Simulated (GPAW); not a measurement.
# Cost against accuracy in the optics of BaTiO3

How far do the settings move the optical read-outs of BaTiO3?

Calculated with GPAW 26.7.0; DFT, PBE, plane-wave PAW (GPAW data sets), scalar-relativistic, RPA, optical limit.

### 1. Set-up

The structure is cubic, space group Pm-3m (No. 221). Conventional cell: a = 4.006 Å, b = 4.006 Å, c = 4.006 Å, α = 90.00°, β = 90.00°, γ = 90.00°. Nearest to Ba lie 12 O at 2.83 Å. Ti has 6 O at 2.00 Å nearest. Nearest to O lie 2 Ti at 2.00 Å and 4 Ba at 2.83 Å. Farther neighbours and most contacts between anions are not listed.

Structure file:

```cif
data_structure
_symmetry_space_group_name_H-M 'P 1'
_symmetry_Int_Tables_number 1
_cell_length_a 4.0060
_cell_length_b 4.0060
_cell_length_c 4.0060
_cell_angle_alpha 90.000
_cell_angle_beta 90.000
_cell_angle_gamma 90.000
_cell_volume 64.29
loop_
_atom_site_label
_atom_site_type_symbol
_atom_site_fract_x
_atom_site_fract_y
_atom_site_fract_z
_atom_site_occupancy
Ba1 Ba 0.50000 0.50000 0.50000 1
Ti2 Ti 0.00000 0.00000 0.00000 1
O3 O 0.00000 0.00000 0.50000 1
O4 O 0.00000 0.50000 0.00000 1
O5 O 0.50000 0.00000 0.00000 1
```

### 2. Bands for the response

At the fixed density, many empty bands are solved on the mesh of the response, since the spectrum sums over them.

This step: DFT, PBE, plane-wave PAW (GPAW data sets), scalar-relativistic, bands at fixed density (GPAW 26.7.0).

File nscf.py:

```python
from ase.dft.bandgap import bandgap
from gpaw import GPAW, FermiDirac

calc = GPAW('gs.gpw').fixed_density(kpts={'size': (8, 8, 8), 'gamma': True}, nbands=62, convergence={'bands': 56},
                                    occupations=FermiDirac(0.001), txt='nscf.txt')
print('gap (eV)', bandgap(calc, output=None)[0])
print('direct gap (eV)', bandgap(calc, direct=True, output=None)[0])
print('top band over the Fermi level (eV)', min(calc.get_eigenvalues(kpt=k)[55] for k in range(len(calc.get_ibz_k_points()))) - calc.get_fermi_level())
calc.write('full.gpw', mode='all')
```

The run is started by

```
$ OMP_NUM_THREADS=1 python nscf.py
```

Numbers of over 12 decimals in the logs are rounded to 6 here.

The log of the run:

```text
Diagonalizing LCAO Hamiltonian
Converting LCAO to pw mode
convergence criteria:
- Maximum integral of absolute [eigenst]ate change: 4e-08 eV^2 / valence electron
maximum number of iterations: 150

SCF iterations
|iter     |      energy | eigst |  dens |
|iter:   1||             | +3.40 |       |
|iter:   2||             | +2.20 |       |
|iter:   3||             | +1.00 |       |
[...]
|iter:  11||             | -6.45 |       |
|iter:  12||             | -7.13 |       |
|iter:  13||             | -7.51c|       |
SCF steps: 13
  __  _  _
 | _ |_)|_||  |
 |__||  | ||/\| - 26.7.0

Versions:
  Python: 3.12.14
  ASE:    3.29.0
  Numpy:  2.5.5
  Scipy:  1.18.1
  Libxc:  7.0.0

Input parameters:
  mode=PW(ecut=550.0),
  convergence={'bands': 56},
  gpts=array([24, 24, 24]),
  kpts=MonkhorstPack(size=(8, 8, 8), gamma=True),
  maxiter=150,
  nbands=62,
  occupations=Occupations(name='fermi-dirac', width=0.001, fixmagmom=False),
  parallel={},
  xc=XC(name='PBE')

--- standard output ---
gap (eV) 1.777606
direct gap (eV) 1.907782
top band over the Fermi level (eV) 29.430534
```

The job ended after 79 s (1 thread of Arm Neoverse V2, shared host; peak memory 0.26 GiB).

Read-outs, printed or worked out from the files:

| Item | Value |
| --- | --- |
| gap on the k-mesh | 1.778 eV |
| direct gap on the mesh | 1.908 eV |

### 3. Dielectric function, RPA

Local fields let the induced charge screen the field inside the cell, which as a rule lowers ε, most along directions where the density is uneven.

This step: DFT, PBE, plane-wave PAW (GPAW data sets), scalar-relativistic, RPA, optical limit (GPAW 26.7.0).

File df.py:

```python
from gpaw.response.df import DielectricFunction

df = DielectricFunction('full.gpw', frequencies={'type': 'nonlinear', 'domega0': 0.03, 'omega2': 8},
                        ecut=70,
                        eta=0.12,
                        nbands=56,
                        txt='df.txt')
for direction in ['x']:
    df.get_dielectric_function(xc='RPA', direction=direction, filename=f'df_{direction}.csv')
```

The run is started by

```
$ OMP_NUM_THREADS=1 python df.py
```

The log of the run:

```text
Using integrator: PointIntegrator
NonLinearFrequencyDescriptor(from 0.000 to 90.926 eV, 532 points)
Nonperiodic BCs:  [False False False]
Using integrator: PointIntegrator
NonLinearFrequencyDescriptor(from 0.000 to 90.926 eV, 532 points)
Nonperiodic BCs:  [False False False]

Calculating chi0 body with:
    Ground state adapter containing:
    Number of spins: 1
    Number of kpoints: 512
    Number of irreducible kpoints: 35
    Number of completely occupied states: 20
    Number of partially occupied states: 20

    Linear response parametrization:
    q_c: [0.0, 0.0, 0.0]
[...]
Calculating chi0 optical extensions with:
    Ground state adapter containing:
    Number of spins: 1
    Number of kpoints: 512
    Number of irreducible kpoints: 35
    Number of completely occupied states: 20
    Number of partially occupied states: 20

    Linear response parametrization:
    Number of frequency points: 532
    Planewave cutoff: 70.0
    Number of bands: 56
    Number of planewaves: 81
    Broadening (eta): 0.12
Integrating chi0 head and wings.

Symmetries of q_c:
    Direct symmetries (Uq -> q): 48
    Indirect symmetries (TUq -> q): 0
In total 48 allowed symmetries.

35 groups of equivalent kpoints. 93.1640625% reduction.

Integral kind: spectral function wings
```

The job ended after 16 s (1 thread; peak memory 0.46 GiB).

This step gave:

* electronic dielectric constant ε∞, mean over x, y and z (by symmetry where fewer were run): 6.073
* main peak of Im epsilon, first axis: 3.999 eV

The Im ε, E ∥ x has structure finer than the step of the table below, so its rows give means over 0.25 eV, whole bins alone (the curve runs from 0 to 14.0 eV). Peaks (eV: height): 3.343: 5.36, 3.980: 7.46, 7.210: 4.71, 8.392: 4.65.

Values under the direct gap are tails of Lorentzian lines. Im ε, E ∥ x against photon energy; means over each step:

| photon energy (eV) | Im ε, E ∥ x |
| --- | --- |
| 0.25 | 0.0143 |
| 0.50 | 0.0296 |
| 0.75 | 0.0473 |
| 1.00 | 0.0697 |
| 1.25 | 0.101 |
| 1.50 | 0.156 |
| 1.75 | 0.315 |
| 2.00 | 0.706 |
| 2.25 | 1.02 |
| 2.50 | 1.80 |
| 2.75 | 2.60 |
| 3.00 | 3.36 |
| 3.25 | 4.74 |
| 3.50 | 4.52 |
| 3.75 | 5.77 |
| 4.00 | 7.31 |
| 4.25 | 7.04 |
| 4.50 | 5.64 |
| 4.75 | 4.10 |
| 5.00 | 3.86 |
| 5.25 | 2.92 |
| 5.50 | 2.64 |
| 5.75 | 2.95 |
| 6.00 | 2.97 |
| 6.25 | 2.97 |
| 6.50 | 3.03 |
| 6.75 | 4.25 |
| 7.00 | 4.38 |
| 7.25 | 4.57 |
| 7.50 | 3.88 |
| 7.75 | 3.76 |
| 8.00 | 3.30 |
| 8.25 | 4.05 |
| 8.50 | 4.52 |
| 8.75 | 4.44 |
| 9.00 | 4.57 |
| 9.25 | 4.12 |
| 9.50 | 3.71 |
| 9.75 | 3.92 |
| 10.00 | 3.77 |
| 10.25 | 3.41 |
| 10.50 | 3.77 |
| 10.75 | 2.82 |
| 11.00 | 2.53 |
| 11.25 | 2.61 |
| 11.50 | 2.34 |
| 11.75 | 2.19 |
| 12.00 | 1.78 |
| 12.25 | 1.48 |
| 12.50 | 1.25 |
| 12.75 | 1.01 |
| 13.00 | 0.871 |
| 13.25 | 0.818 |
| 13.50 | 0.700 |
| 13.75 | 0.705 |

### 4. Scissors of 0.25 eV

The gap is opened by hand; the transitions move up and the static response falls.

df.py: that of step 3 with these lines changed.

```diff
@@ -6,2 +6,3 @@
                         nbands=56,
+                        eshift=0.25,
                         txt='df.txt')
```

The run is started by

```
$ OMP_NUM_THREADS=1 python df.py
```

The log of the run:

```text
Using integrator: PointIntegrator
NonLinearFrequencyDescriptor(from 0.000 to 90.926 eV, 532 points)
Nonperiodic BCs:  [False False False]
Using integrator: PointIntegrator
NonLinearFrequencyDescriptor(from 0.000 to 90.926 eV, 532 points)
Nonperiodic BCs:  [False False False]

Calculating chi0 body with:
    Ground state adapter containing:
    Number of spins: 1
    Number of kpoints: 512
    Number of irreducible kpoints: 35
    Number of completely occupied states: 20
    Number of partially occupied states: 20

    Linear response parametrization:
    q_c: [0.0, 0.0, 0.0]
[...]
Calculating chi0 optical extensions with:
    Ground state adapter containing:
    Number of spins: 1
    Number of kpoints: 512
    Number of irreducible kpoints: 35
    Number of completely occupied states: 20
    Number of partially occupied states: 20

    Linear response parametrization:
    Number of frequency points: 532
    Planewave cutoff: 70.0
    Number of bands: 56
    Number of planewaves: 81
    Broadening (eta): 0.12
Integrating chi0 head and wings.

Symmetries of q_c:
    Direct symmetries (Uq -> q): 48
    Indirect symmetries (TUq -> q): 0
In total 48 allowed symmetries.

35 groups of equivalent kpoints. 93.1640625% reduction.

Integral kind: spectral function wings
```

Elapsed: 16 s, on 1 thread; peak memory 0.46 GiB.

Read-outs, printed or worked out from the files:

| Item | Value |
| --- | --- |
| electronic dielectric constant ε∞, mean over x, y and z (by symmetry where fewer were run) | 5.852 |
| main peak of Im epsilon, first axis | 4.255 eV |

The Im ε has structure finer than the step of the table below, so its rows give means over 0.5 eV, whole bins alone (the curve runs from 0 to 14.0 eV). Peaks (eV: height): base run 3.34: 5.36, 3.98: 7.46, 7.21: 4.71, 8.39: 4.65; scissors of 0.25 eV 3.59: 5.36, 4.24: 7.49, 7.44: 4.69, 8.64: 4.65.

The runs together. Im ε against photon energy; means over each step:

| photon energy (eV) | base run | scissors of 0.25 eV |
| --- | --- | --- |
| 0.5 | 0.0299 | 0.0240 |
| 1.0 | 0.0708 | 0.0548 |
| 1.5 | 0.167 | 0.109 |
| 2.0 | 0.664 | 0.360 |
| 2.5 | 1.82 | 1.09 |
| 3.0 | 3.43 | 2.59 |
| 3.5 | 4.83 | 4.48 |
| 4.0 | 7.08 | 5.77 |
| 4.5 | 5.59 | 6.90 |
| 5.0 | 3.69 | 4.33 |
| 5.5 | 2.69 | 3.09 |
| 6.0 | 3.02 | 2.88 |
| 6.5 | 3.27 | 2.93 |
| 7.0 | 4.47 | 4.00 |
| 7.5 | 4.01 | 4.41 |
| 8.0 | 3.50 | 3.65 |
| 8.5 | 4.47 | 3.98 |
| 9.0 | 4.49 | 4.48 |
| 9.5 | 3.79 | 4.12 |
| 10.0 | 3.71 | 3.89 |
| 10.5 | 3.51 | 3.60 |
| 11.0 | 2.59 | 2.94 |
| 11.5 | 2.39 | 2.54 |
| 12.0 | 1.79 | 2.13 |
| 12.5 | 1.25 | 1.49 |
| 13.0 | 0.884 | 1.03 |
| 13.5 | 0.715 | 0.802 |

ε∞ goes from 6.07 to 5.85 and the main peak goes from 4.00 to 4.25 eV, at about the same cost with the bands' step included (this step alone took 16 s, against 16 s).

### 5. Scissors of 0.5 eV

A scissors shift moves all empty bands up rigidly, as a cheap stand-in for the quasiparticle correction.

df.py: that of step 4 with these lines changed.

```diff
@@ -6,3 +6,3 @@
                         nbands=56,
-                        eshift=0.25,
+                        eshift=0.5,
                         txt='df.txt')
```

The run is started by

```
$ OMP_NUM_THREADS=1 python df.py
```

The log of the run:

```text
Using integrator: PointIntegrator
NonLinearFrequencyDescriptor(from 0.000 to 90.926 eV, 532 points)
Nonperiodic BCs:  [False False False]
Using integrator: PointIntegrator
NonLinearFrequencyDescriptor(from 0.000 to 90.926 eV, 532 points)
Nonperiodic BCs:  [False False False]

Calculating chi0 body with:
    Ground state adapter containing:
    Number of spins: 1
    Number of kpoints: 512
    Number of irreducible kpoints: 35
    Number of completely occupied states: 20
    Number of partially occupied states: 20

    Linear response parametrization:
    q_c: [0.0, 0.0, 0.0]
[...]
Calculating chi0 optical extensions with:
    Ground state adapter containing:
    Number of spins: 1
    Number of kpoints: 512
    Number of irreducible kpoints: 35
    Number of completely occupied states: 20
    Number of partially occupied states: 20

    Linear response parametrization:
    Number of frequency points: 532
    Planewave cutoff: 70.0
    Number of bands: 56
    Number of planewaves: 81
    Broadening (eta): 0.12
Integrating chi0 head and wings.

Symmetries of q_c:
    Direct symmetries (Uq -> q): 48
    Indirect symmetries (TUq -> q): 0
In total 48 allowed symmetries.

35 groups of equivalent kpoints. 93.1640625% reduction.

Integral kind: spectral function wings
```

Elapsed: 16 s, on 1 thread; peak memory 0.46 GiB.

This step gave:

| Quantity | Value |
| --- | --- |
| electronic dielectric constant ε∞, mean over x, y and z (by symmetry where fewer were run) | 5.654 |
| main peak of Im epsilon, first axis | 4.505 eV |

The Im ε has structure finer than the step of the table below, so its rows give means over 0.25 eV, whole bins alone (the curve runs from 0 to 14.0 eV). Peaks (eV: height): base run 3.343: 5.36, 3.980: 7.46, 7.210: 4.71, 8.392: 4.65; scissors of 0.5 eV 3.850: 5.34, 4.516: 7.47, 7.670: 4.70, 8.895: 4.65.

The runs together. The Im ε by photon energy; means over each step:

| photon energy (eV) | base run | scissors of 0.5 eV |
| --- | --- | --- |
| 0.25 | 0.0143 | 0.00960 |
| 0.50 | 0.0296 | 0.0197 |
| 0.75 | 0.0473 | 0.0307 |
| 1.00 | 0.0697 | 0.0436 |
| 1.25 | 0.101 | 0.0594 |
| 1.50 | 0.156 | 0.0802 |
| 1.75 | 0.315 | 0.111 |
| 2.00 | 0.706 | 0.165 |
| 2.25 | 1.02 | 0.324 |
| 2.50 | 1.80 | 0.711 |
| 2.75 | 2.60 | 1.03 |
| 3.00 | 3.36 | 1.81 |
| 3.25 | 4.74 | 2.61 |
| 3.50 | 4.52 | 3.37 |
| 3.75 | 5.77 | 4.74 |
| 4.00 | 7.31 | 4.54 |
| 4.25 | 7.04 | 5.78 |
| 4.50 | 5.64 | 7.33 |
| 4.75 | 4.10 | 7.06 |
| 5.00 | 3.86 | 5.67 |
| 5.25 | 2.92 | 4.10 |
| 5.50 | 2.64 | 3.86 |
| 5.75 | 2.95 | 2.94 |
| 6.00 | 2.97 | 2.65 |
| 6.25 | 2.97 | 2.94 |
| 6.50 | 3.03 | 2.99 |
| 6.75 | 4.25 | 2.97 |
| 7.00 | 4.38 | 3.03 |
| 7.25 | 4.57 | 4.25 |
| 7.50 | 3.88 | 4.39 |
| 7.75 | 3.76 | 4.57 |
| 8.00 | 3.30 | 3.89 |
| 8.25 | 4.05 | 3.77 |
| 8.50 | 4.52 | 3.31 |
| 8.75 | 4.44 | 4.05 |
| 9.00 | 4.57 | 4.52 |
| 9.25 | 4.12 | 4.45 |
| 9.50 | 3.71 | 4.56 |
| 9.75 | 3.92 | 4.12 |
| 10.00 | 3.77 | 3.71 |
| 10.25 | 3.41 | 3.93 |
| 10.50 | 3.77 | 3.77 |
| 10.75 | 2.82 | 3.42 |
| 11.00 | 2.53 | 3.77 |
| 11.25 | 2.61 | 2.82 |
| 11.50 | 2.34 | 2.54 |
| 11.75 | 2.19 | 2.62 |
| 12.00 | 1.78 | 2.35 |
| 12.25 | 1.48 | 2.18 |
| 12.50 | 1.25 | 1.78 |
| 12.75 | 1.01 | 1.48 |
| 13.00 | 0.871 | 1.26 |
| 13.25 | 0.818 | 1.01 |
| 13.50 | 0.700 | 0.872 |
| 13.75 | 0.705 | 0.822 |

ε∞ goes from 6.07 to 5.65 and the main peak goes from 4.00 to 4.50 eV, at about the same cost with the bands' step included (this step alone took 16 s, against 16 s).

### 6. Scissors of 0.75 eV

df.py: that of step 5 with these lines changed.

```diff
@@ -6,3 +6,3 @@
                         nbands=56,
-                        eshift=0.5,
+                        eshift=0.75,
                         txt='df.txt')
```

The run is started by

```
$ OMP_NUM_THREADS=1 python df.py
```

The log of the run:

```text
Using integrator: PointIntegrator
NonLinearFrequencyDescriptor(from 0.000 to 90.926 eV, 532 points)
Nonperiodic BCs:  [False False False]
Using integrator: PointIntegrator
NonLinearFrequencyDescriptor(from 0.000 to 90.926 eV, 532 points)
Nonperiodic BCs:  [False False False]

Calculating chi0 body with:
    Ground state adapter containing:
    Number of spins: 1
    Number of kpoints: 512
    Number of irreducible kpoints: 35
    Number of completely occupied states: 20
    Number of partially occupied states: 20

    Linear response parametrization:
    q_c: [0.0, 0.0, 0.0]
[...]
Calculating chi0 optical extensions with:
    Ground state adapter containing:
    Number of spins: 1
    Number of kpoints: 512
    Number of irreducible kpoints: 35
    Number of completely occupied states: 20
    Number of partially occupied states: 20

    Linear response parametrization:
    Number of frequency points: 532
    Planewave cutoff: 70.0
    Number of bands: 56
    Number of planewaves: 81
    Broadening (eta): 0.12
Integrating chi0 head and wings.

Symmetries of q_c:
    Direct symmetries (Uq -> q): 48
    Indirect symmetries (TUq -> q): 0
In total 48 allowed symmetries.

35 groups of equivalent kpoints. 93.1640625% reduction.

Integral kind: spectral function wings
```

Elapsed: 16 s, on 1 thread; peak memory 0.46 GiB.

Numbers from this step:

- electronic dielectric constant ε∞, mean over x, y and z (by symmetry where fewer were run): 5.474
- main peak of Im epsilon, first axis: 4.756 eV

The Im ε has structure finer than the step of the table below, so its rows give means over 0.25 eV, whole bins alone (the curve runs from 0 to 14.0 eV). Peaks (eV: height): base run 3.343: 5.36, 3.980: 7.46, 7.210: 4.71, 8.392: 4.65; scissors of 0.75 eV 4.068: 5.36, 4.746: 7.49, 7.966: 4.71, 9.153: 4.63.

The runs together. The Im ε by photon energy; means over each step:

| photon energy (eV) | base run | scissors of 0.75 eV |
| --- | --- | --- |
| 0.25 | 0.0143 | 0.00807 |
| 0.50 | 0.0296 | 0.0165 |
| 0.75 | 0.0473 | 0.0256 |
| 1.00 | 0.0697 | 0.0359 |
| 1.25 | 0.101 | 0.0481 |
| 1.50 | 0.156 | 0.0634 |
| 1.75 | 0.315 | 0.0838 |
| 2.00 | 0.706 | 0.114 |
| 2.25 | 1.02 | 0.168 |
| 2.50 | 1.80 | 0.326 |
| 2.75 | 2.60 | 0.715 |
| 3.00 | 3.36 | 1.03 |
| 3.25 | 4.74 | 1.81 |
| 3.50 | 4.52 | 2.61 |
| 3.75 | 5.77 | 3.37 |
| 4.00 | 7.31 | 4.75 |
| 4.25 | 7.04 | 4.53 |
| 4.50 | 5.64 | 5.79 |
| 4.75 | 4.10 | 7.33 |
| 5.00 | 3.86 | 7.07 |
| 5.25 | 2.92 | 5.66 |
| 5.50 | 2.64 | 4.11 |
| 5.75 | 2.95 | 3.87 |
| 6.00 | 2.97 | 2.94 |
| 6.25 | 2.97 | 2.65 |
| 6.50 | 3.03 | 2.94 |
| 6.75 | 4.25 | 2.99 |
| 7.00 | 4.38 | 2.97 |
| 7.25 | 4.57 | 3.03 |
| 7.50 | 3.88 | 4.27 |
| 7.75 | 3.76 | 4.39 |
| 8.00 | 3.30 | 4.58 |
| 8.25 | 4.05 | 3.89 |
| 8.50 | 4.52 | 3.77 |
| 8.75 | 4.44 | 3.31 |
| 9.00 | 4.57 | 4.05 |
| 9.25 | 4.12 | 4.52 |
| 9.50 | 3.71 | 4.45 |
| 9.75 | 3.92 | 4.57 |
| 10.00 | 3.77 | 4.11 |
| 10.25 | 3.41 | 3.72 |
| 10.50 | 3.77 | 3.93 |
| 10.75 | 2.82 | 3.78 |
| 11.00 | 2.53 | 3.42 |
| 11.25 | 2.61 | 3.77 |
| 11.50 | 2.34 | 2.82 |
| 11.75 | 2.19 | 2.54 |
| 12.00 | 1.78 | 2.62 |
| 12.25 | 1.48 | 2.35 |
| 12.50 | 1.25 | 2.18 |
| 12.75 | 1.01 | 1.78 |
| 13.00 | 0.871 | 1.48 |
| 13.25 | 0.818 | 1.26 |
| 13.50 | 0.700 | 1.01 |
| 13.75 | 0.705 | 0.873 |

ε∞ goes from 6.07 to 5.47 and the main peak goes from 4.00 to 4.76 eV, at about the same cost with the bands' step included (this step alone took 16 s, against 16 s).

[end of part 1 of 2]

[Machine, clock and banner lines and Python warnings are left out of the logs.]

[Logs are printed without paths, hosts, clocks, repeated set-up lines and the standing remarks that a program may print on its own settings, such as how far it seeks lower states.]

[Hosts, paths, dates, database ids (printed as entryN), source tags and the programs' standing remarks are cut or masked in the printed files.]
